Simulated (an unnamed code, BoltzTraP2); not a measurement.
# Band extrema and thermoelectric coefficients of CsH, part 2 of 4

How do electrons and holes move in CsH? Find the band edges, their curvature and the transport coefficients against doping.

unnamed code; DFT LDA, scalar-relativistic, plane waves, PAW.

So far, gap on the ground-state mesh (eV): step 2 (a first look on a coarse mesh) 2.30; step 3 (relaxing cell and atoms, k-mesh 8×8×8, smearing width 0.02 eV) 2.42. The relaxed cell has a = 3.639 Å (conventional setting).

## 6. Bands over the whole zone

A mesh of 18×18×18 points at fixed density shows where the extrema lie and feeds the interpolation.

input.yaml reads:

```yaml
crystal:
  lattice:
    - [3.63859862, 0.0, 0.0]
    - [0.0, 3.63859862, 0.0]
    - [0.0, 0.0, 3.63859862]
  atoms:
    - { symbol: Cs, position: [0.0, 0.0, 0.0] }
    - { symbol: H, position: [0.5, 0.5, 0.5] }
kpoints:
  mp_grid: { grid: [8, 8, 8] }
  band_path:
    path:
      - [[0.0, 0.0, 0.0], [0.0, 0.5, 0.0], [0.5, 0.5, 0.0], [0.0, 0.0, 0.0], [0.5, 0.5, 0.5], [0.0, 0.5, 0.0]]
      - [[0.5, 0.5, 0.5], [0.5, 0.5, 0.0]]
    npoints: 8
hamiltonian:
  xc: lda
scf:
  occupations: { method: gaussian, width: 0.01 }
  n_extra_bands: 8
output:
  eigenvalues: true
  boltztrap: { nscf_kmesh: [18, 18, 18] }
checkpoint:
  read: start.run
  write: ck
  compress: false
  write_wavefunctions: false
  write_every: 100000
```

Launch:

```
> dft run input.yaml --threads 2 --pin off --max-ram 5120MiB --backend cpu --events-out ev --progress --plain --runs-dir out
```

Numbers of over 12 decimals in the logs are rounded to 6 here.

Log:

```text
[...]
Crystal: 2 atoms, lattice volume = 48.173 Å³
Basis set: ecut = 420 eV, 925 PW (Γ)
Bands: 13, of which v1, the nominal top of the filled ones, is band 5 counted from 1 (4 counted from 0)
Symmetry: 48 space group operations
[...]
k-points: 35 of 512
[...]
Stability of the state it starts from, as read at its close in the unpolarized treatment: not read negative (Ritz values of 1 − χ₀K, real part plus size of imaginary part, from 1.3 to 3.3, by its mixing steps under the symmetry group of the SCF that read it)
[...]
SCF iter   3: F=-5520.958442 eV  HF=-5520.958442 eV  |F-HF|=4.67e-10  |Δ(HF+E_count)|=  6.98e-10  Δρ=1.25e-6  dr2=5.71e-10  ethr=1.91e-11  ⟨swp⟩=1.0  Hψ=1078  notcnv=0
SCF 1 converged in 3 iterations: F = -5520.958442 eV  dr2 = 5.71e-10
[...]
NSCF: frozen V_eff on 50 k-points
[...]
SCF converged after 3 iterations
Free energy (F): -5520.958442 eV
[...]
Internal energy: -5520.958442 eV  (E = F + TS)
E sigma→0 (E₀):  -5520.958442 eV
Fermi energy:    6.535099 eV
[...]
--- Band table (eV; the first three rows and the last of 35) ---
  k-point 0: bands = [... 1 lower, -2.1680, -2.1680, -2.1680, 3.1705, 8.4690, 8.4690, 13.5894, 15.7092, ... 4 higher]
  k-point 1: bands = [... 1 lower, -2.5774, -2.1349, -2.1349, 3.4859, 8.5749, 8.8953, 12.8825, 14.1837, ... 4 higher]
  k-point 2: bands = [... 1 lower, -3.4001, -2.0531, -2.0531, 4.1634, 8.8623, 9.2710, 12.7658, 12.8425, ... 4 higher]
  k-point 34: bands = [... 1 lower, -3.5285, -3.5285, -3.5285, 5.3253, 7.7450, 7.7450, 7.7450, 17.3502, ... 4 higher]
```

Elapsed: 3.9 s, on 2 threads of Arm Neoverse V1, shared host; peak memory 0.31 GiB; 7.4 s of CPU time.

Electronic bands along the path, in eV, zero at the Fermi level of the run; v1 is the highest filled band, c1 the lowest empty one:

```
    point     v1    c1    c2    c3     c4
        Γ  -3.37  1.93  1.93  7.05   9.17
  halfway  -2.37  2.33  2.74  6.23   6.31
        X  -1.23  1.47  2.86  5.11   5.11
  halfway  -1.99  2.50  4.51  4.74   5.56
        M  -2.77  3.36  5.67  5.96   5.96
  halfway  -2.01  2.39  4.44  4.86   6.39
        Γ  -3.37  1.93  1.93  7.05   9.17
  halfway  -1.90  3.55  3.55  5.43   5.53
        R  -1.21  1.21  1.21  1.21  10.81
  halfway  -2.00  2.45  3.37  5.45   5.65
        X  -1.23  1.47  2.86  5.11   5.11
jump to R  -1.21  1.21  1.21  1.21  10.81
  halfway  -2.21  2.57  2.57  3.27   6.07
        M  -2.77  3.36  5.67  5.96   5.96
```

The electronic bands as a text plot (rows in eV, shown from -3.4 to 5.5 only):

```
    5.3 |     ++  ++  + ++ +         +  +++         +   +       +
    5.0 |       ++   +    +++++       ++                 +    +++
    4.6 |         +++       ++                       +  +
    4.2 |                                                     ++
    3.9 |          +                              ++  ++
    3.5 |              +      +       ++++ ++       + ++        +
    3.1 |        ++  ++ ++                           +  +    ++
    2.8 |  ++ +++         +    +     +    +      +++     +   +
    2.4 | + ++      +      +++++                    + ++    +
    2.0 |+++  +   ++            +++++      +++   +++       ++
    1.6 |      +++                              ++      ++ +
    1.3 |                                    ++++         +
    0.9 |
    0.5 |
    0.2 |
   -0.2 |
   -0.6 |
   -1.0 |
   -1.3 |      ****                          ****       ***
   -1.7 |     *    *                       **    *   ***   *
   -2.1 |    *      *      ***        *****       ***       **
   -2.4 |   *        *    *   *      *                        *
   -2.8 |  *          ****     *                               **
   -3.2 |**                     *****
         Γ      X      M          Γ            R        X|R     M
```

On this path the gap is direct, 2.42 eV, with the valence top at R and the conduction bottom at R.

## 7. Curvature at the band edges

The curvature is taken from levels at small steps around each extremum, in 13 directions and at two step lengths.

input.yaml, the sections that differ from step 6:

```yaml
kpoints:
  mp_grid: { grid: [8, 8, 8] }
output:
  eigenvalues: true
  eigenstates:
    kpoints:
      - [-0.5, -0.5, -0.5]
      - [-0.495367192, -0.5, -0.5]
      - [-0.5, -0.495367192, -0.5]
      - [-0.5, -0.5, -0.495367192]
      - [-0.49672411, -0.49672411, -0.5]
      - [-0.49672411, -0.50327589, -0.5]
      - [-0.49672411, -0.5, -0.49672411]
      - [-0.49672411, -0.5, -0.50327589]
      [... 257 more points cut here ...]
# crystal, hamiltonian, scf, checkpoint: as in step 6
```

Log:

```text
[...]
Crystal: 2 atoms, lattice volume = 48.173 Å³
Basis set: ecut = 420 eV, 925 PW (Γ)
Bands: 13, of which v1, the nominal top of the filled ones, is band 5 counted from 1 (4 counted from 0)
Symmetry: 48 space group operations
[...]
k-points: 35 of 512
[...]
SCF iter   3: F=-5520.958442 eV  HF=-5520.958442 eV  |F-HF|=4.67e-10  |Δ(HF+E_count)|=  6.98e-10  Δρ=1.25e-6  dr2=5.71e-10  ethr=1.91e-11  ⟨swp⟩=1.0  Hψ=1078  notcnv=0
SCF 1 converged in 3 iterations: F = -5520.958442 eV  dr2 = 5.71e-10
[...]
SCF converged after 3 iterations
Free energy (F): -5520.958442 eV
[...]
Internal energy: -5520.958442 eV  (E = F + TS)
E sigma→0 (E₀):  -5520.958442 eV
Fermi energy:    6.535099 eV
[...]
--- Band table (eV; the first three rows and the last of 35) ---
  k-point 0: bands = [... 1 lower, -2.1680, -2.1680, -2.1680, 3.1705, 8.4690, 8.4690, 13.5894, 15.7092, ... 4 higher]
  k-point 1: bands = [... 1 lower, -2.5774, -2.1349, -2.1349, 3.4859, 8.5749, 8.8953, 12.8825, 14.1837, ... 4 higher]
  k-point 2: bands = [... 1 lower, -3.4001, -2.0531, -2.0531, 4.1634, 8.8623, 9.2710, 12.7658, 12.8425, ... 4 higher]
  k-point 34: bands = [... 1 lower, -3.5285, -3.5285, -3.5285, 5.3253, 7.7450, 7.7450, 7.7450, 17.3502, ... 4 higher]
```

Run time: 4.2 s. Hardware: 2 threads; peak memory 0.32 GiB.

Numbers from this step:

| Quantity | Value |
| --- | --- |
| gap | 2.420 eV |
| least direct gap at the extrema | 2.420 eV |

Principal masses from central differences at 0.008 and 0.03 1/Å; none where several bands meet, where no mass tensor could be fitted or where the gap at the point is too small for a parabola. Band extrema:

```
      band  point    k1    k2    k3  valleys in the zone  degeneracy  E - E_VBM (eV)  direct gap there (eV)  m1 (m_e)  m2 (m_e)  m3 (m_e)  DOS mass of one valley (m_e)  conductivity mass (m_e)  non-parabolicity (1/eV)
conduction      R  -0.5  -0.5  -0.5                    1           3            2.42                   2.42         -         -         -                             -                        -                        -
conduction      X     0     0  -0.5                    3           1           2.683                  2.703      0.28     0.367     0.367                         0.335                    0.332                        -
conduction      Γ     0     0     0                    1           2           3.144                  5.298         -         -         -                             -                        -                        -
   valence      R  -0.5  -0.5  -0.5                    1           1               0                   2.42     0.345     0.345     0.345                         0.345                    0.345                        -
   valence      X     0     0  -0.5                    3           1         -0.0198                  2.703     0.357      0.79      0.79                         0.606                    0.563                        -
```

Cartesian directions of the cell. Directional masses, by row:

```
      band  point  branch from the edge  offset from the edge (eV)  m along 100 (m_e)  m along 010 (m_e)  m along 001 (m_e)  m along 110 (m_e)  m along 101 (m_e)  m along 011 (m_e)  m along 111 (m_e)
conduction      R                     1                          0              0.499              0.499              0.499               1.13               1.13               1.13              0.793
conduction      R                     2                          0              0.499              0.499              0.499              0.499              0.499              0.499              0.793
conduction      R                     3                          0              0.224              0.224              0.224              0.179              0.179              0.179              0.168
conduction      X                     1                          0              0.367              0.367               0.28              0.367              0.318              0.318              0.332
conduction      Γ                     1                          0               1.64               1.64               1.64              0.876              0.876              0.876              0.597
conduction      Γ                     2                          0              0.365              0.365              0.365              0.453              0.453              0.453              0.597
   valence      R                     1                          0              0.345              0.345              0.345              0.345              0.345              0.345              0.345
   valence      X                     1                          0               0.79               0.79              0.357              0.791              0.492              0.492              0.563
```

Band alignment, in eV, zero at the valence-band maximum:

```
              energy (eV)
conduction R         2.42
conduction R         2.42
conduction R         2.42
conduction X         2.68
conduction Γ         3.14
conduction Γ         3.14
   valence R         0.00
   valence X        -0.02
```

The refined gap is 2.420 eV, within a few meV of the value on the ground-state mesh. Spin–orbit coupling is left out, and with these heavy atoms it can move the edges and change the masses.

(Continued in part 3 of 4.)

[Launcher and loader lines and one remark on files are left out of these logs.]

[Logs are printed without paths, hosts, clocks, repeated set-up lines and the standing remarks that a program may print on its own settings, such as how far it seeks lower states.]

[Hosts, paths, dates, database ids (printed as entryN), source tags and the programs' standing remarks are cut or masked in the printed files.]
